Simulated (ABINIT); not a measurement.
# Ag (Silver): phonons and their coupling to the electrons, part 3 of 5

How strong is the electron-phonon coupling in Ag (Silver)?

ABINIT 10.8.3; DFT PBEsol, scalar-relativistic, plane waves, PseudoDojo norm-conserving pseudopotentials.

So far. Step 3 (Relaxation): The volume changes by -2.2 % in this run and stands -2.2 % from the first cell. Step 4 (Self-consistent run for the response): The cell stands at -2.0 GPa: the relaxation ran with a smoothed and higher cutoff, and the difference is a stress of the finite basis. The relaxed cell has a = 4.055 Å (conventional setting).

## (7) Interpolated phonon bands

anaddb transforms the dynamical matrices to force constants and back along the path; points of the mesh come back as solved, but for the sum rule and, in polar crystals, the LO-TO term at Γ; the rest is interpolation.

File anaddb.abi:

```
ddb_filepath "all_DDB"
output_file "anaddb.abo"
outdata_prefix "anaddb"
ifcflag 1
ngqpt 4 4 4
nqshft 1
q1shft 0.0 0.0 0.0
asr 1
chneut 0
dipdip 0
dipquad 0
quadquad 0
enunit 0
eivec 0
nph1l 62
qph1l 
    0.0 0.0 0.0 1.0
    0.05 0.0 0.05 1.0
    0.1 0.0 0.1 1.0
    0.15 0.0 0.15 1.0
    0.2 0.0 0.2 1.0
    0.25 0.0 0.25 1.0
    0.3 0.0 0.3 1.0
    0.35 0.0 0.35 1.0
    0.4 0.0 0.4 1.0
    0.45 0.0 0.45 1.0
    0.5 0.0 0.5 1.0
    0.5125 0.025 0.5125 1.0
    0.525 0.05 0.525 1.0
    0.5375 0.075 0.5375 1.0
    0.55 0.1 0.55 1.0
    0.5625 0.125 0.5625 1.0
    0.575 0.15 0.575 1.0
    0.5875 0.175 0.5875 1.0
    0.6 0.2 0.6 1.0
    0.6125 0.225 0.6125 1.0
    0.625 0.25 0.625 1.0
    0.375 0.375 0.75 1.0
    0.3375 0.3375 0.675 1.0
    0.3 0.3 0.6 1.0
    0.2625 0.2625 0.525 1.0
    0.225 0.225 0.45 1.0
    0.1875 0.1875 0.375 1.0
    0.15 0.15 0.3 1.0
    0.1125 0.1125 0.225 1.0
    0.075 0.075 0.15 1.0
    0.0375 0.0375 0.075 1.0
    0.0 0.0 0.0 1.0
    0.05 0.05 0.05 1.0
    0.1 0.1 0.1 1.0
    0.15 0.15 0.15 1.0
    0.2 0.2 0.2 1.0
    0.25 0.25 0.25 1.0
    0.3 0.3 0.3 1.0
    0.35 0.35 0.35 1.0
    0.4 0.4 0.4 1.0
    0.45 0.45 0.45 1.0
    0.5 0.5 0.5 1.0
    0.5 0.475 0.525 1.0
    0.5 0.45 0.55 1.0
    0.5 0.425 0.575 1.0
    0.5 0.4 0.6 1.0
    0.5 0.375 0.625 1.0
    0.5 0.35 0.65 1.0
    0.5 0.325 0.675 1.0
    0.5 0.3 0.7 1.0
    0.5 0.275 0.725 1.0
    0.5 0.25 0.75 1.0
    0.5 0.225 0.725 1.0
    0.5 0.2 0.7 1.0
    0.5 0.175 0.675 1.0
    0.5 0.15 0.65 1.0
    0.5 0.125 0.625 1.0
    0.5 0.1 0.6 1.0
    0.5 0.075 0.575 1.0
    0.5 0.05 0.55 1.0
    0.5 0.025 0.525 1.0
    0.5 0.0 0.5 1.0
```

File mrgddb.in:

```
all_DDB
merged
8
dfpt_gammao_DDB
dfpt_qo_DS1_DDB
dfpt_qo_DS2_DDB
dfpt_qo_DS3_DDB
dfpt_qo_DS4_DDB
dfpt_qo_DS5_DDB
dfpt_qo_DS6_DDB
dfpt_qo_DS7_DDB
```

Run with:

```console
$ mrgddb < mrgddb.in > mrgddb.log
$ OMP_NUM_THREADS=1 anaddb anaddb.abi > anaddb.log
```

Numbers of over 12 decimals in the logs are rounded to 6 here.

anaddb.abo, the main output file:

```text
[banners, grids, parts of the stress and lines that vanish by symmetry left out]
-outvars_anaddb: echo values of input variables ----------------------

 Flags :
[...]
Phonon wavevector (reduced coordinates) :  0.00000  0.00000  0.00000
 Phonon energies in Hartree :
[...]
Phonon frequencies in cm-1    :
-  0.000000E+00  0.000000E+00  0.000000E+00
[...]
Phonon wavevector (reduced coordinates) :  0.05000  0.00000  0.05000
 Phonon energies in Hartree :
[...]
Phonon frequencies in cm-1    :
-  1.753170E+01  1.753170E+01  2.933147E+01
[...]
Phonon wavevector (reduced coordinates) :  0.10000  0.00000  0.10000
 Phonon energies in Hartree :
[...]
Phonon frequencies in cm-1    :
-  3.505473E+01  3.505473E+01  5.796043E+01
[...]
Phonon wavevector (reduced coordinates) :  0.15000  0.00000  0.15000
 Phonon energies in Hartree :
[...]
Phonon frequencies in cm-1    :
-  5.220240E+01  5.220240E+01  8.500062E+01
[...]
Phonon wavevector (reduced coordinates) :  0.20000  0.00000  0.20000
 Phonon energies in Hartree :
[...]
Phonon frequencies in cm-1    :
-  6.825879E+01  6.825879E+01  1.094230E+02
  Phonon wavevector (reduced coordinates) :  0.25000  0.00000  0.25000
 Phonon energies in Hartree :
[...]
Phonon frequencies in cm-1    :
-  8.249124E+01  8.249124E+01  1.303188E+02
  Phonon wavevector (reduced coordinates) :  0.30000  0.00000  0.30000
 Phonon energies in Hartree :
[...]
Phonon frequencies in cm-1    :
-  9.446119E+01  9.446119E+01  1.471716E+02
  Phonon wavevector (reduced coordinates) :  0.35000  0.00000  0.35000
 Phonon energies in Hartree :
[...]
Phonon frequencies in cm-1    :
-  1.040402E+02  1.040402E+02  1.599212E+02
  Phonon wavevector (reduced coordinates) :  0.40000  0.00000  0.40000
 Phonon energies in Hartree :
[...]
Phonon frequencies in cm-1    :
-  1.111683E+02  1.111683E+02  1.687871E+02
  Phonon wavevector (reduced coordinates) :  0.45000  0.00000  0.45000
 Phonon energies in Hartree :
[...]
Phonon frequencies in cm-1    :
-  1.156446E+02  1.156446E+02  1.740165E+02
  Phonon wavevector (reduced coordinates) :  0.50000  0.00000  0.50000
 Phonon energies in Hartree :
[...]
Phonon frequencies in cm-1    :
-  1.171828E+02  1.171828E+02  1.757474E+02
  Phonon wavevector (reduced coordinates) :  0.51250  0.02500  0.51250
 Phonon energies in Hartree :
[...]
Phonon frequencies in cm-1    :
-  1.170450E+02  1.174151E+02  1.755653E+02
  Phonon wavevector (reduced coordinates) :  0.52500  0.05000  0.52500
 Phonon energies in Hartree :
[...]
Phonon frequencies in cm-1    :
-  1.166340E+02  1.181076E+02  1.750209E+02
  Phonon wavevector (reduced coordinates) :  0.53750  0.07500  0.53750
 Phonon energies in Hartree :
[...]
Phonon frequencies in cm-1    :
-  1.159562E+02  1.192466E+02  1.741195E+02
[...]
Phonon wavevector (reduced coordinates) :  0.50000  0.17500  0.67500
 Phonon energies in Hartree :
[...]
Phonon frequencies in cm-1    :
-  1.138462E+02  1.326278E+02  1.597959E+02
  Phonon wavevector (reduced coordinates) :  0.50000  0.15000  0.65000
 Phonon energies in Hartree :
[...]
Phonon frequencies in cm-1    :
-  1.143488E+02  1.286380E+02  1.637014E+02
  Phonon wavevector (reduced coordinates) :  0.50000  0.12500  0.62500
 Phonon energies in Hartree :
[...]
Phonon frequencies in cm-1    :
-  1.149481E+02  1.251550E+02  1.671756E+02
  Phonon wavevector (reduced coordinates) :  0.50000  0.10000  0.60000
 Phonon energies in Hartree :
[...]
Phonon frequencies in cm-1    :
-  1.155910E+02  1.222671E+02  1.701451E+02
  Phonon wavevector (reduced coordinates) :  0.50000  0.07500  0.57500
 Phonon energies in Hartree :
[...]
Phonon frequencies in cm-1    :
-  1.162078E+02  1.200231E+02  1.725418E+02
  Phonon wavevector (reduced coordinates) :  0.50000  0.05000  0.55000
 Phonon energies in Hartree :
[...]
Phonon frequencies in cm-1    :
-  1.167218E+02  1.184356E+02  1.743045E+02
  Phonon wavevector (reduced coordinates) :  0.50000  0.02500  0.52500
 Phonon energies in Hartree :
[...]
Phonon frequencies in cm-1    :
-  1.170631E+02  1.174942E+02  1.753839E+02
  Phonon wavevector (reduced coordinates) :  0.50000  0.00000  0.50000
 Phonon energies in Hartree :
[...]
Phonon frequencies in cm-1    :
-  1.171828E+02  1.171828E+02  1.757474E+02
-
```

The job ended after 0.7 s (1 thread of AMD EPYC 7B13 (Zen 3), shared host).

Numbers from this step:

| Quantity | Value |
| --- | --- |
| lowest frequency on the path | 0 cm⁻¹ |

Anaddb. Phonon branches along the path, in cm⁻¹:

| point | branch 1 | branch 2 | branch 3 |
| --- | --- | --- | --- |
| Γ | 0 | 0 | 0 |
| halfway | 82 | 82 | 130 |
| X | 117 | 117 | 176 |
| halfway | 114 | 123 | 171 |
| U | 105 | 137 | 159 |
| jump to K | 105 | 137 | 159 |
| halfway | 59 | 91 | 139 |
| Γ | 0 | 0 | 0 |
| halfway | 54 | 54 | 129 |
| L | 79 | 79 | 179 |
| halfway | 92 | 117 | 166 |
| W | 113 | 146 | 146 |
| halfway | 115 | 125 | 167 |
| X | 117 | 117 | 176 |

The phonon branches as a text plot (rows in cm⁻¹):

```
    175 |           ***                         *****          **
    168 |         **   **                      *     **       *
    160 |        *       **                   *        *    **
    153 |                   ****                        *  *
    146 |       *          *                 *           **
    138 |                 * *   *                       *  *
    131 |      *        **                  *               **
    123 |              *     **  *                     *      *
    116 |           ****                              *   *******
    108 |    **   **    ***    *           *         *   *
    101 |        *         *                           **
     93 |       *           *   * **                * *
     86 |   *  *                          *        ***
     78 |                    **                 ****
     71 |    **                * *            **
     63 |                           *        *
     56 |  *                    * **     *  *
     49 |   *                    *
     41 |                                  *
     34 |  *                      ****    *
     26 | *                         *   **
     19 | *                          *
     11 |                            *  *
      4 |*                            **
         Γ           X  U|K            Γ         L        W     X
```

All branches are real along the path.

## (8) Density of states

Sums over the zone need many more wavevectors than were solved, so the interpolation is sampled on a dense mesh.

File anaddb.abi:

```
ddb_filepath "all_DDB"
output_file "anaddb.abo"
outdata_prefix "anaddb"
ifcflag 1
ngqpt 4 4 4
nqshft 1
q1shft 0.0 0.0 0.0
asr 1
chneut 0
dipdip 0
dipquad 0
quadquad 0
prtdos 2
ng2qpt 19 19 19
dosdeltae 4.5563e-06
ntemper 11
temperinc 100.0
tempermin 0.0
```

Run with:

```console
$ OMP_NUM_THREADS=1 anaddb anaddb.abi > anaddb.log
```

anaddb.abo, the main output file:

```text
[banners, grids, parts of the stress and lines that vanish by symmetry left out]
-outvars_anaddb: echo values of input variables ----------------------

 Flags :
     ifcflag         1
 Miscellaneous information :
         asr         1
      chneut         0
 Interatomic Force Constants Inputs :
      dipdip         0
     dipquad         0
    quadquad         0
      ifcana         0
      ifcout         0
 Description of grid 1 :
        brav         1
       ngqpt         4         4         4
      nqshft         1
      q1shft
                     0.00000000E+00  0.00000000E+00  0.00000000E+00
 Phonon DOS information :
   dosdeltae  4.55630000E-06
    dossmear  4.55633525E-06
 Description of grid 2 (Fourier interp. or BZ sampling):
      ng2qpt        19        19        19
      ngrids         4
      q2shft         0.00000000E+00  0.00000000E+00  0.00000000E+00

================================================================================

 read the DDB information and perform some checks

  ==== Info on the Cryst% object ====
 Real(R)+Recip(G) space primitive vectors, cartesian coordinates (Bohr,Bohr^-1):
 R(1)=  0.0000000  3.8316802  3.8316802  G(1)= -0.1304911  0.1304911  0.1304911
 R(2)=  3.8316802  0.0000000  3.8316802  G(2)=  0.1304911 -0.1304911  0.1304911
 R(3)=  3.8316802  3.8316802  0.0000000  G(3)=  0.1304911  0.1304911 -0.1304911
 Unit cell volume ucvol=  1.1251172E+02 bohr^3
 Angles (23,13,12)=  6.00000000E+01  6.00000000E+01  6.00000000E+01 degrees
 Time-reversal symmetry is present
 Reduced atomic positions [iatom, xred, symbol]:
    1)    0.0000000  0.0000000  0.0000000  Ag

 DDB file with 8 blocks has been read.

================================================================================

 Calculation of the interatomic forces

       Homogeneous q point set in the B.Z.
 Grid q points  :       64
  1)   0.00000000E+00  0.00000000E+00  0.00000000E+00
  2)   2.50000000E-01  0.00000000E+00  0.00000000E+00
  3)   5.00000000E-01  0.00000000E+00  0.00000000E+00
  4)  -2.50000000E-01  0.00000000E+00  0.00000000E+00
  5)   0.00000000E+00  2.50000000E-01  0.00000000E+00
  6)   2.50000000E-01  2.50000000E-01  0.00000000E+00
  7)   5.00000000E-01  2.50000000E-01  0.00000000E+00
  8)  -2.50000000E-01  2.50000000E-01  0.00000000E+00
  9)   0.00000000E+00  5.00000000E-01  0.00000000E+00
 10)   2.50000000E-01  5.00000000E-01  0.00000000E+00
 11)   5.00000000E-01  5.00000000E-01  0.00000000E+00
 12)  -2.50000000E-01  5.00000000E-01  0.00000000E+00
 13)   0.00000000E+00 -2.50000000E-01  0.00000000E+00
 14)   2.50000000E-01 -2.50000000E-01  0.00000000E+00
[...]
58)   2.50000000E-01  5.00000000E-01 -2.50000000E-01
 59)   5.00000000E-01  5.00000000E-01 -2.50000000E-01
 60)  -2.50000000E-01  5.00000000E-01 -2.50000000E-01
 61)   0.00000000E+00 -2.50000000E-01 -2.50000000E-01
 62)   2.50000000E-01 -2.50000000E-01 -2.50000000E-01
 63)   5.00000000E-01 -2.50000000E-01 -2.50000000E-01
 64)  -2.50000000E-01 -2.50000000E-01 -2.50000000E-01

 The interatomic forces have been obtained

================================================================================

 Calculation of phonon density of states

 Average speed of sound partial sums:     0.1091634682E-02 (at units)
-                                   =           2.3882 [km/s]

 Debye frequency from partial sums:     0.8813770460E-03 (Ha)
-                                 =     0.5799182377E+01 (THz)
-Debye temperature from partial sums:     0.2783168586E+03 (K)

 Average speed of sound:     0.1051058991E-02 (at units)
-                      =           2.2994 [km/s]

 Debye frequency from DOS:     0.8486165604E-03 (Ha)
-                        =     0.5583628737E+01 (THz)
-Debye temperature from DOS:     0.2679719154E+03 (K)

-
```

The job ended after 0.79 s (1 thread).

Numbers from this step:

- share of modes beyond 3i cm⁻¹ on the dense interpolated mesh: 0
- zero-point energy per atom: 21.31 meV
- heat capacity at 300 K: 24.27 J/(mol atoms K)
- vibrational entropy at 300 K: 41.62 J/(mol atoms K)

Tetrahedra. Phonon density of states against wavenumber; read off at these points:

wavenumber (cm⁻¹), phonon density of states (1/cm⁻¹/cell) and a bar:
```
      0.0     0.0000 
     10.0     0.0001 
     20.0     0.0008 
     30.0     0.0019 #
     40.0     0.0036 ##
     50.0     0.0060 ####
     60.0     0.0094 ######
     70.0     0.0149 #########
     80.0     0.0303 ###################
     90.0     0.0324 ####################
    100.0     0.0339 #####################
    110.0     0.0352 ######################
    120.0     0.0214 #############
    130.0     0.0190 ############
    140.0     0.0152 #########
    150.0     0.0138 ########
    160.0     0.0451 ############################
    162.0     0.0489 ##############################
    170.0     0.0185 ###########
    180.0     0.0000
```

Harmonic thermodynamic functions per atom, summed over the density of states scaled to three modes an atom; melting is ignored. Thermodynamic functions:

| T (K) | F_vib (meV/atom) | S (J/mol-atom/K) | C_V (J/mol-atom/K) |
| --- | --- | --- | --- |
| 0 | 21.31 | 0 | 0 |
| 50 | 20.45 | 5.653 | 11.36 |
| 100 | 14.58 | 16.7 | 19.78 |
| 200 | -11.3 | 31.92 | 23.47 |
| 300 | -49.72 | 41.62 | 24.27 |
| 400 | -96.66 | 48.65 | 24.56 |
| 500 | -150 | 54.14 | 24.7 |
| 600 | -208.6 | 58.65 | 24.77 |
| 700 | -271.4 | 62.48 | 24.82 |
| 800 | -337.9 | 65.79 | 24.85 |
| 900 | -407.6 | 68.72 | 24.87 |
| 1000 | -480.2 | 71.34 | 24.88 |

At 300 K the heat capacity has reached 97 % of the Dulong-Petit value.

## (9) Levels on a dense mesh

The coupling is a sum over pairs of states at the Fermi level and needs a much denser mesh than the density does.

File nscf.abi:

```
# bands on a dense mesh
iscf -2
getden_filepath "gso_DEN"
tolwfr 1.0d-16
nbdbuf 2
prtwf 1

# basis, mesh and filling
ecut 37.0
ngkpt 24 24 24
nshiftk 1
shiftk 0.0 0.0 0.0
istwfk *1
occopt 7
tsmear 0.01
nband 16
nstep 100
diemac 1000000.0
prtebands 0
prtgsr 0

# cell and atoms
acell 5.418814084 5.418814084 5.418814084
rprim 
    0.0 0.7071067812 0.7071067812
    0.7071067812 0.0 0.7071067812
    0.7071067812 0.7071067812 0.0
ntypat 1
znucl 47
natom 1
typat 1
xred 
    0.0 0.0 0.0
pp_dirpath "./pseudo"
pseudos "Ag.upf"
```

Run with:

```console
$ OMP_NUM_THREADS=1 mpirun -n 8 abinit nscf.abi > nscf.log
```

nscf.abo, the main output file:

```text
[banners, grids, parts of the stress and lines that vanish by symmetry left out]
- input  file    -> nscf.abi
- output file    -> nscf.abo
- root for input  files -> nscfi
[...]
Symmetries : space group Fm -3 m (#225); Bravais cF (face-center cubic)
[...]
mpw =        1243          nfft =       27000          nkpt =         413
[...]
== DATASET  1 ==================================================================
[...]
cutoff_energies: {ecut:  37.0, pawecutdg:  -1.0, }
[...]
-outvars: echo values of variables after computation
            acell      5.4188140840E+00  5.4188140840E+00  5.4188140840E+00 Bohr
================================================================================
```

Run time: 19 s. Hardware: 8 MPI ranks; 2.5 min of CPU time.

[end of part 3 of 5]

[Host names and launcher messages were left out of these logs when they were recorded.]

[Logs are printed without paths, hosts, clocks, repeated set-up lines and the standing remarks that a program may print on its own settings, such as how far it seeks lower states.]

[Hosts, paths, dates, database ids (printed as entryN), source tags and the programs' standing remarks are cut or masked in the printed files.]
